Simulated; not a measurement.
## BaMoO3 (Pm-3m): vibrational entropy S against temperature, fitted and tested on a withheld row

System: BaMoO3 (Pm-3m), 1 Ba, 1 Mo and 3 O in the cell. Cell as run: a = 4.010, b = 4.010, c = 4.010 Å, angles 90.0, 90.0, 90.0°, 5 atoms. From the study “BaMoO3 (Pm-3m): from the cell to its phonons”.

Method: DFT PBEsol, scalar-relativistic, plane waves, PAW; PAW set soft_1. Settings shared by all rows: cutoff 420 eV, 12×12×12 k-mesh, 4×4×4 q-mesh, Methfessel-Paxton occupations, smearing width 0.2 eV, PAW set soft 1. This run has no spin polarisation, although Mo can carry a moment. Spin-orbit coupling is left out, which can matter for the heavy elements here. These are harmonic frequencies at zero temperature: anharmonic shifts, linewidths and thermal expansion are left out.

Harmonic thermodynamic functions per atom, from the density of states. Interpolated from a 4×4×4 q mesh.

Results; the value marked ? is withheld:

```
temperature (K)  vibrational entropy S (J/mol-atom/K)
              0                                  0.00
             50                                  1.43
            100                                  5.42
            200                                 13.96
            300                                 21.32
            400                                     ?
            500                                 32.35
            600                                 36.57
            700                                 40.22
            800                                 43.42
            900                                 46.26
           1000                                 48.82
```

**Question.** What vibrational entropy S should the row at temperature = 400 K hold? Fit a suitable law to the other rows.

**Law.** At high temperature the harmonic entropy is S = 3R [ln(T/θ₀) + 1] + b/T², with kθ₀ the geometric mean of ħω, so S − 3R ln T is a straight line in 1/T² (3R = 24.943 J/(mol K), T in K). Only rows from 300 K up are used. In symbols, S − 3R ln T = c0 + c1 (10⁴/T²), with vibrational entropy S in J/mol-atom/K.

**Fit.** Least squares on 7 rows: the means are 0.0338953 for 10⁴/T² and -122.858 for S − 3R ln T; the sums about the means are Sxx = 0.00758787 and Sxy = 0.18894. So c1 = Sxy/Sxx = 24.9003 and c0 = -122.858 − c1 × 0.0338953 = -123.702.

```
temperature (K)    10⁴/T²  S − 3R ln T  computed     fit  computed − fit
            300   0.11111    -120.9517     21.32  21.336          -0.016
            500      0.04    -122.6635     32.35  32.307           0.043
            600  0.027778    -122.9912     36.57  36.551           0.019
            700  0.020408    -123.1862     40.22  40.212           0.008
            800  0.015625    -123.3169     43.42  43.424          -0.004
            900  0.012346    -123.4149     46.26  46.280          -0.020
           1000      0.01    -123.4829     48.82  48.850          -0.030
```

The intercept is 3R (1 − ln θ₀), so θ₀ = exp(1 − c0/3R) = 387 K, or 269 cm⁻¹.

**Prediction.** At temperature = 400 K, 10⁴/T² = 0.0625, the fit gives S − 3R ln T = -122.1457, so the law predicts 27.302 J/mol-atom/K. The computed value is 27.35 J/mol-atom/K, 0.048 above the prediction (0.2 % of it). The row lies between fitted rows, so this is an interpolation.

Cost of the run (DFPT phonons, PBEsol, BaMoO3, 5 atoms, k-mesh 12×12×12, cutoff 420 eV, q-mesh 4×4×4): 41 min of wall time on 4 threads of Arm Neoverse V1, shared host.

[Logs are printed without paths, hosts, clocks, repeated set-up lines and the standing remarks that a program may print on its own settings, such as how far it seeks lower states.]

[Hosts, paths, dates, database ids (printed as entryN), source tags and the programs' standing remarks are cut or masked in the printed files.]
